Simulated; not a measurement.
# VAg3O4 (C2/c): band gap by G0W0 on LDA

How far does one-shot GW move the LDA gap of VAg3O4 (C2/c)?

Method: LDA, then G0W0 on it, plane waves, PAW.

Report form: the programs' logs are mostly left out.

In doubt: the elements are of a kind flagged for part-filled d or f shells, though by formal charges that shell is empty here, so the flag may not apply; masses and optical values from hybrid runs of this build are listed as unsure (in some of the runs), which bears on the screening that GW takes from such a start.

## 1. Starting point

It takes space group C2/c (No. 15, monoclinic). The conventional cell has a = 10.177 Å, b = 4.979 Å, c = 10.215 Å, α = 90.00°, β = 115.69°, γ = 90.00°. Nearest to V lie 4 O at 1.71 to 1.74 Å. Nearest to Ag lie 4 O at 2.17 to 2.51 Å. Nearest to Ag lie 4 O at 2.36 to 2.38 Å. O has 1 V at 1.74 Å and 3 Ag at 2.17 to 2.45 Å nearest. Nearest to O lie 1 V at 1.71 Å and 3 Ag at 2.20 to 2.51 Å. Farther neighbours and most contacts between anions are not listed.

The cell and positions come from the Crystallography Open Database and are kept as given unless a step says otherwise. The default PAW set here is soft_2. Its files were made with PBE.

## 2. Bands along the symmetry lines

Levels along a band path and on the mesh show where this functional puts the band edges.

This step: DFT, LDA, plane waves, PAW.

Input file input.yaml:

```yaml
crystal:
  lattice:
    - [5.08835, -2.48935, 0.0]
    - [5.08835, 2.48935, 0.0]
    - [-4.4278563185, 0.0, 9.2053392351]
  atoms:
    - { symbol: V, position: [0.53616, 0.46384, 0.25] }
    - { symbol: V, position: [0.46384, 0.53616, 0.75] }
    - { symbol: Ag, position: [0.21932, 0.30098, 0.40231] }
    - { symbol: Ag, position: [0.69902, 0.78068, 0.09769] }
    - { symbol: Ag, position: [0.78068, 0.69902, 0.59769] }
    - { symbol: Ag, position: [0.30098, 0.21932, 0.90231] }
    - { symbol: Ag, position: [0.0, 0.0, 0.0] }
    - { symbol: Ag, position: [0.0, 0.0, 0.5] }
    - { symbol: O, position: [0.85462, 0.38242, 0.21073] }
    - { symbol: O, position: [0.61758, 0.14538, 0.28927] }
    - { symbol: O, position: [0.14538, 0.61758, 0.78927] }
    - { symbol: O, position: [0.38242, 0.85462, 0.71073] }
    - { symbol: O, position: [0.24073, 0.57213, 0.1027] }
    - { symbol: O, position: [0.42787, 0.75927, 0.3973] }
    - { symbol: O, position: [0.75927, 0.42787, 0.8973] }
    - { symbol: O, position: [0.57213, 0.24073, 0.6027] }
kpoints:
  mp_grid: { grid: [6, 6, 4] }
  band_path:
    path:
      - [[0.0, 0.0, 0.0], [-0.32367949, 0.32367949, 0.0]]
      - [[-0.67632051, -0.32367949, 0.0], [-0.5, -0.5, 0.0], [0.0, 0.0, 0.0], [-0.5, -0.5, 0.5], [-0.70813895, -0.29186105, 0.5]]
      - [[-0.29186105, 0.29186105, 0.5], [0.0, 0.0, 0.5], [0.0, 0.0, 0.0]]
      - [[-0.5, 0.0, 0.5], [0.0, 0.0, 0.0], [-0.5, 0.0, 0.0]]
    npoints: 10
hamiltonian:
  xc: lda
scf:
  occupations: { method: fermi_dirac, width: 0.02 }
  n_extra_bands: 9
output:
  eigenvalues: true
```

Command:

```
$ dft run input.yaml --threads 24 --pin off --max-ram 82944MiB --backend cuda --events-out ev --progress --plain --runs-dir out --devices 1 --max-vram 78GiB
```

Run time: 2.9 s. Hardware: 1 × NVIDIA GB200 (shared by 2 runs) with 24 threads of Arm Neoverse V2, shared host; peak memory 1.2 GiB.

This step gave:

```yaml
filled_bands: 94
gap: 0.8149 eV
valence_top_at: k = (-0.291, 0.291, 0.000)
conduction_bottom_at: k = (-0.097, 0.097, 0.000)
least_direct_gap: 1.076 eV
```

Over mesh and path the gap is 0.815 eV, from k = (-0.291, 0.291, 0.000) to k = (-0.097, 0.097, 0.000). The least direct gap found is 1.076 eV, at k = (-0.162, 0.162, 0.000). On the 6×6×4 mesh alone the same run gives 0.874 eV, so that mesh misses an edge of LDA: 0.874 − 0.815 = +0.059 eV.

The electronic bands at the labelled points (eV, zero at the top of the highest nominally filled band):

| point | band 91 | band 92 | band 93 | band 94 | band 95 | band 96 | band 97 | band 98 |
| --- | --- | --- | --- | --- | --- | --- | --- | --- |
| Γ | -0.82 | -0.71 | -0.65 | -0.55 | 0.85 | 1.89 | 2.05 | 2.11 |
| halfway | -1.06 | -0.88 | -0.70 | -0.16 | 0.92 | 2.05 | 2.18 | 2.45 |
| C | -1.07 | -0.68 | -0.54 | -0.02 | 1.36 | 1.73 | 2.06 | 2.42 |
| jump to C2 | -1.07 | -0.68 | -0.54 | -0.02 | 1.36 | 1.73 | 2.06 | 2.42 |
| halfway | -1.09 | -0.51 | -0.40 | -0.14 | 1.25 | 1.44 | 1.78 | 2.18 |
| Y2 | -1.05 | -0.52 | -0.23 | -0.20 | 1.16 | 1.33 | 1.72 | 2.05 |
| halfway | -0.89 | -0.64 | -0.52 | -0.32 | 1.04 | 1.52 | 1.80 | 1.98 |
| Γ | -0.82 | -0.71 | -0.65 | -0.55 | 0.85 | 1.89 | 2.05 | 2.11 |
| halfway | -0.86 | -0.66 | -0.51 | -0.48 | 1.00 | 1.71 | 1.75 | 1.96 |
| M2 | -0.80 | -0.80 | -0.31 | -0.31 | 1.53 | 1.53 | 1.71 | 1.71 |
| halfway | -0.74 | -0.74 | -0.41 | -0.41 | 1.71 | 1.71 | 1.84 | 1.84 |
| D | -0.82 | -0.82 | -0.45 | -0.45 | 1.85 | 1.85 | 2.13 | 2.13 |
| jump to D2 | -0.82 | -0.82 | -0.45 | -0.45 | 1.85 | 1.85 | 2.13 | 2.13 |
| halfway | -0.89 | -0.89 | -0.49 | -0.49 | 1.53 | 1.53 | 2.22 | 2.22 |
| A | -0.88 | -0.88 | -0.37 | -0.37 | 1.15 | 1.15 | 2.02 | 2.02 |
| halfway | -0.83 | -0.80 | -0.58 | -0.38 | 0.90 | 1.62 | 1.93 | 2.10 |
| Γ | -0.82 | -0.71 | -0.65 | -0.55 | 0.85 | 1.89 | 2.05 | 2.11 |
| jump to L2 | -1.00 | -0.74 | -0.69 | -0.11 | 1.45 | 2.16 | 2.22 | 2.23 |
| halfway | -0.86 | -0.81 | -0.70 | -0.28 | 0.93 | 2.01 | 2.06 | 2.18 |
| Γ | -0.82 | -0.71 | -0.65 | -0.55 | 0.85 | 1.89 | 2.05 | 2.11 |
| halfway | -0.98 | -0.79 | -0.66 | -0.28 | 0.97 | 1.93 | 2.06 | 2.13 |
| V2 | -0.99 | -0.80 | -0.33 | -0.28 | 1.53 | 2.02 | 2.04 | 2.33 |

## 3. One-shot GW

G0W0 replaces the xc potential by a self-energy built once from the orbitals of the start. Levels are corrected in the window of bands that the input names, at points of the mesh.

This step: G0W0 on LDA, plane waves, PAW.

input.yaml, the sections that differ from step 2:

```yaml
kpoints:
  mp_grid: { grid: [4, 4, 2] }
scf:
  occupations: { method: fixed }
gw:
  n_empty_bands: 972
  ecut_chi: 150.0
  qp_bands: [v4, c4]
  qp_kpoints: band_edges
  screening: { model: contour_deformation }
# crystal, hamiltonian: as in step 2
# output: removed
```

Elapsed: 55 s, on 1 × NVIDIA GB200 (shared by 2 runs) with 24 threads; peak memory 5.1 GiB.

Numbers from this step:

* bands summed: 1066
* RPA ε∞ on this mesh (eigenvalues): 6.250, 6.269, 7.197
* plane waves in the screening matrix: 961
* q-points in the mesh: 32
* G0W0 gap over the corrected points: 1.682 eV
* k of the valence top: 0.25, -0.25, 0
* k of the conduction bottom: 0, 0, 0
* starting gap on the mesh: 0.8578 eV
* Z at the valence top: 0.7109
* Z at the conduction bottom: 0.7444
* least direct G0W0 gap over the corrected points: 2.232 eV

Over all 14 irreducible mesh points the G0W0 gap is 1.682 eV, from k = (0.250, -0.250, 0.000) to k = Γ. The LDA gap of this run on the mesh is 0.858 eV. The two states that bound the G0W0 gap lie that far apart at the start, so the correction of the gap is 1.682 − 0.858 = +0.824 eV. The start of this run differs from the step before in mesh (6×6×4 and 4×4×2). The program marks 1 of the 112 corrected levels as in doubt (Σc rises), neither edge state among them.

Labels follow the order of the start: v1 is the top filled band, c1 the lowest empty one; levels that stay degenerate share a row, the window can cut a multiplet, doubted levels are not marked in this list, bands outside the window were not corrected, and the list may be a part of the corrected levels. The levels before and after the correction (eV, zero at the valence-band top of each column):

|  | conduction bottom | valence top |
| --- | --- | --- |
| Kohn-Sham | 0.86 | 0.00 |
| G0W0 | 1.68 | 0.00 |

|  | level | occupation | energy (eV) |
| --- | --- | --- | --- |
| Kohn-Sham | Γ v3 | 2 | -0.699 |
| Kohn-Sham | Γ v2 | 2 | -0.634 |
| Kohn-Sham | Γ v1 | 2 | -0.533 |
| Kohn-Sham | Γ c1 | 0 | 0.858 |
| Kohn-Sham | Γ c2 | 0 | 1.904 |
| Kohn-Sham | Γ c3 | 0 | 2.063 |
| Kohn-Sham | (0.25 -0.25 0) v3 | 2 | -0.785 |
| Kohn-Sham | (0.25 -0.25 0) v2 | 2 | -0.563 |
| Kohn-Sham | (0.25 -0.25 0) v1 | 2 | 0.000 |
| Kohn-Sham | (0.25 -0.25 0) c1 | 0 | 1.207 |
| Kohn-Sham | (0.25 -0.25 0) c2 | 0 | 2.030 |
| Kohn-Sham | (0.25 -0.25 0) c3 | 0 | 2.280 |
| G0W0 | Γ v3 | 2 | -0.826 |
| G0W0 | Γ v2 | 2 | -0.669 |
| G0W0 | Γ v1 | 2 | -0.571 |
| G0W0 | Γ c1 | 0 | 1.682 |
| G0W0 | Γ c2 | 0 | 3.331 |
| G0W0 | Γ c3 | 0 | 3.413 |
| G0W0 | (0.25 -0.25 0) v3 | 2 | -0.837 |
| G0W0 | (0.25 -0.25 0) v2 | 2 | -0.620 |
| G0W0 | (0.25 -0.25 0) v1 | 2 | 0.000 |
| G0W0 | (0.25 -0.25 0) c1 | 0 | 2.360 |
| G0W0 | (0.25 -0.25 0) c2 | 0 | 3.467 |
| G0W0 | (0.25 -0.25 0) c3 | 0 | 3.677 |

The parts of the quasiparticle energy for the two states that bound the G0W0 gap, in eV on the run's own scale (QP = start + Σx + Σc − Vxc, with Σc at the quasiparticle energy):

| edge | k | band | start | Σx | Σc | Vxc | Z | QP |
| --- | --- | --- | --- | --- | --- | --- | --- | --- |
| valence top | (0.250, -0.250, 0.000) | 94 | 9.453 | −31.020 | 4.050 | −26.710 | 0.711 | 9.192 |
| conduction bottom | Γ | 95 | 10.310 | −18.244 | −2.433 | −21.239 | 0.744 | 10.873 |

## 4. Spin-orbit coupling

This run has two-component orbitals with spin-orbit coupling.

This step: DFT, LDA with spin-orbit coupling, plane waves, PAW.

input.yaml, the sections that differ from step 3:

```yaml
kpoints:
  mp_grid: { grid: [6, 6, 4] }
  band_path:
    path:
      - [0.0, 0.0, 0.0]
      - [-0.32367949, 0.32367949, 0.0]
      - [-0.67632051, -0.32367949, 0.0]
      - [-0.5, -0.5, 0.0]
      - [-0.5, -0.5, 0.5]
      - [-0.70813895, -0.29186105, 0.5]
      - [-0.29186105, 0.29186105, 0.5]
      - [0.0, 0.0, 0.5]
      - [-0.291311541, 0.291311541, 0.0]
      - [-0.097103847, 0.097103847, 0.0]
      - [-0.161839745, 0.161839745, 0.0]
    npoints: 1
scf:
  occupations: { method: fermi_dirac, width: 0.02 }
  n_extra_bands: 18
magnetization:
  noncollinear: true
  spin_orbit: true
output:
  eigenvalues: true
# crystal, hamiltonian: as in step 3
# gw: removed
```

Elapsed: 6.7 s, on 1 × NVIDIA GB200 (shared by 2 runs) with 24 threads; peak memory 2.2 GiB.

Numbers from this step:

```yaml
gap: 0.8063 eV
valence_top_at: k = (-0.291, 0.291, 0.000)
conduction_bottom_at: k = (-0.097, 0.097, 0.000)
least_direct_gap: 1.064 eV
```

Over mesh and listed points the gap is 0.806 eV, from k = (-0.291, 0.291, 0.000) to k = (-0.097, 0.097, 0.000). The least direct gap found is 1.064 eV, at k = (-0.162, 0.162, 0.000). On the 6×6×4 mesh alone the same run gives 0.866 eV, so that mesh misses an edge of LDA+SOC: 0.866 − 0.806 = +0.060 eV. LDA+SOC against LDA: 0.806 − 0.815 = −0.009 eV, with the same mesh, set of files (read in its fully relativistic form for the spin-orbit run) and cutoff, and both edges at the same k points. The spin-orbit run sees mesh and listed points alone, so its gap is an upper bound: the coupling can move an edge off these points, and the change over the zone, its sign included where it is small, is not known.

## 5. Side by side

Each gap is the least one over the points named; times are wall times on shared hosts, not benchmarks. A G0W0 time includes the run's own self-consistent start. Runs with listed points see these and the mesh alone, so an edge that moves elsewhere is missed. Rows marked * are further runs, not shown as steps, whose inputs differ from the G0W0 step on the same start in the columns given; solver thresholds can differ too.

| level | mesh | files, cutoff | bands summed, screening | points | gap (eV) | valence top | conduction bottom | least direct gap (eV) | time |
| --- | --- | --- | --- | --- | --- | --- | --- | --- | --- |
| LDA | 6×6×4 | soft_2 PAW, 420 eV | - | mesh and path | 0.815 | (-0.291, 0.291, 0.000) | (-0.097, 0.097, 0.000) | 1.076 | 2.9 s |
| LDA+SOC | 6×6×4 | soft_2 PAW, 420 eV | - | mesh and listed points | 0.806 | (-0.291, 0.291, 0.000) | (-0.097, 0.097, 0.000) | 1.064 | 6.7 s |
| G0W0@LDA* | 4×4×2 | soft_2 PAW, 420 eV | 253, 45 eV | all 14 irreducible mesh points | 1.599 | (0.250, -0.250, 0.000) | Γ | 2.212 | 10 s |
| G0W0@LDA* | 4×4×2 | soft_2 PAW, 420 eV | 546, 90 eV | all 14 irreducible mesh points | 1.624 | (0.250, -0.250, 0.000) | Γ | 2.181 | 20 s |
| G0W0@LDA | 4×4×2 | soft_2 PAW, 420 eV | 1066, 150 eV | all 14 irreducible mesh points | 1.682 | (0.250, -0.250, 0.000) | Γ | 2.232 | 55 s |
| G0W0@LDA* | 2×2×2 | soft_2 PAW, 420 eV | 546, 90 eV | all 6 irreducible mesh points | 1.722 | (0.000, -0.500, -0.500) | Γ | 2.205 | 5 s |
| G0W0@LDA* | 4×4×2 | soft_2 PAW, 420 eV | 546, 90 eV, plasmon pole | all 14 irreducible mesh points | 1.620 | (0.250, -0.250, 0.000) | Γ | 2.169 | 18 s |

## 6. Summary of results

```json
{"LDA gap over mesh and path": "0.815 eV, from k = (-0.291, 0.291, 0.000) to k = (-0.097, 0.097, 0.000)", "G0W0@LDA gap over all 14 irreducible mesh points": "1.682 eV, from k = (0.250, -0.250, 0.000) to k = Γ", "LDA+SOC gap over mesh and listed points": "0.806 eV", "GW settings": "4×4×2 mesh, 972 empty bands, screening to 150 eV", "known limits": "finite bands, screening cutoff and k mesh; no spin-orbit coupling in G0W0; no spin polarisation; d shells not analysed"}
```

What this shows: Over all 14 irreducible mesh points the G0W0 gap is 1.682 eV, from k = (0.250, -0.250, 0.000) to k = Γ. The LDA gap of this run on the mesh is 0.858 eV. The two states that bound the G0W0 gap lie that far apart at the start, so the correction of the gap is 1.682 − 0.858 = +0.824 eV. The valence state moves by 9.192 − 9.453 = −0.261 eV and the conduction state by 10.873 − 10.310 = +0.563 eV, on the run's own scale; with 253 bands the edge states move by +0.137 and +0.879 eV, so the split between the edges depends on the bands and cutoff. Over mesh and path, LDA puts the valence top at k = (-0.291, 0.291, 0.000) and conduction bottom at k = (-0.097, 0.097, 0.000), where no G0W0 correction was computed. The G0W0 gap over the whole zone is therefore not known from this run; at its settings it can only be equal to or under the 1.682 eV found, and no correction is carried over from another point. For the start itself the gap is 0.815 eV over mesh and path and 0.858 eV on the mesh of the G0W0 run, in runs that differ in mesh (6×6×4 and 4×4×2). From 253 bands and 45 eV to 1066 bands and 150 eV the gap moves by 1.682 − 1.599 = +0.083 eV (rung by rung 1.599, 1.624, 1.682 eV); bands and screening cutoff rise together, so their parts are not told apart. A line in one over the bands through the two highest rungs gives 1.682 + (1.682 − 1.624) × 546 / (1066 − 546) = 1.743 eV, and through the pair below 1.624 + (1.624 − 1.599) × 253 / (546 − 253) = 1.646 eV. The two differ by 0.097 eV, not under the 0.030 eV asked, so the law does not hold well over these rungs and the limit is not known. With the 2×2×2 mesh in place of the 4×4×2 mesh and all else as in the G0W0@LDA row with 546 bands, the gap differs by 1.722 − 1.624 = +0.098 eV, and that of the start by 0.957 − 0.858 = +0.099 eV; an edge lies at another k point, so this need not be the shift of one pair of states. With the plasmon pole model in place of the contour deformation model and all else as in the G0W0@LDA row with 546 bands, the gap differs by 1.620 − 1.624 = −0.004 eV. G0W0 on other starts in this series, not shown as steps and not all at these settings: 2.252 eV on HSE06 (4×4×2, soft_2 PAW, 546 bands, 90 eV) and 2.462 eV on PBE0 (4×4×2, soft_2 PAW, 546 bands, 90 eV). LDA+SOC against LDA: 0.806 − 0.815 = −0.009 eV, with the same mesh, set of files (read in its fully relativistic form for the spin-orbit run) and cutoff, and both edges at the same k points. The spin-orbit run sees mesh and listed points alone, so its gap is an upper bound: the coupling can move an edge off these points, and the change over the zone, its sign included where it is small, is not known. What spin-orbit coupling does to the G0W0 levels was not computed, so no sum with the G0W0 gap is formed. For the G0W0 step: the program marks 1 of the 112 corrected levels as in doubt (Σc rises), neither edge state among them. The G0W0 runs are scalar-relativistic. The runs have no spin polarisation, and the cell holds V; whether a magnetic state lies lower is not shown here. One-shot GW is known to converge slowly in bands for compounds with shallow d shells. The cell holds Ag; the filling of the d shell and its place against the gap were not analysed here. Where d states form a band edge, one-shot GW is known to depend on its start; the orbital character of the edges was not analysed here. G0W0@LDA runs of this series with other atomic data on the same mesh, not shown as steps, give 1.633 eV (hard PAW, 930 eV, 546 bands, screening to 90 eV; the table's row with the same empty bands and screening cutoff has 1.624 eV); where bands and cutoffs differ too, the part of the files is not isolated.

[Paths, hosts, dates, memory and timing lines, banners, echoed tables and standing remarks are left out of the program output.]

[Logs are printed without paths, hosts, clocks, repeated set-up lines and the standing remarks that a program may print on its own settings, such as how far it seeks lower states.]

[Runs of the session that timed out or met a known fault of the program may be left out.]

[Cells called generated may have been cut or substituted from an entry of the Crystallography Open Database or the Materials Project.]

[Hosts, paths, dates, database ids (printed as entryN), source tags and the programs' standing remarks are cut or masked in the printed files.]

[Where an RPA ε∞ is given, it is that of the G0W0 mesh and is not shown converged in it. Names of k-points follow the symmetry that the program found, which can be lower than the space group named. Band edges on a path are those of the sampled points; other points can move an edge, and change direct to indirect where valleys lie close.]

[Hybrid gaps are those of their k-mesh and are not shown converged in it.]
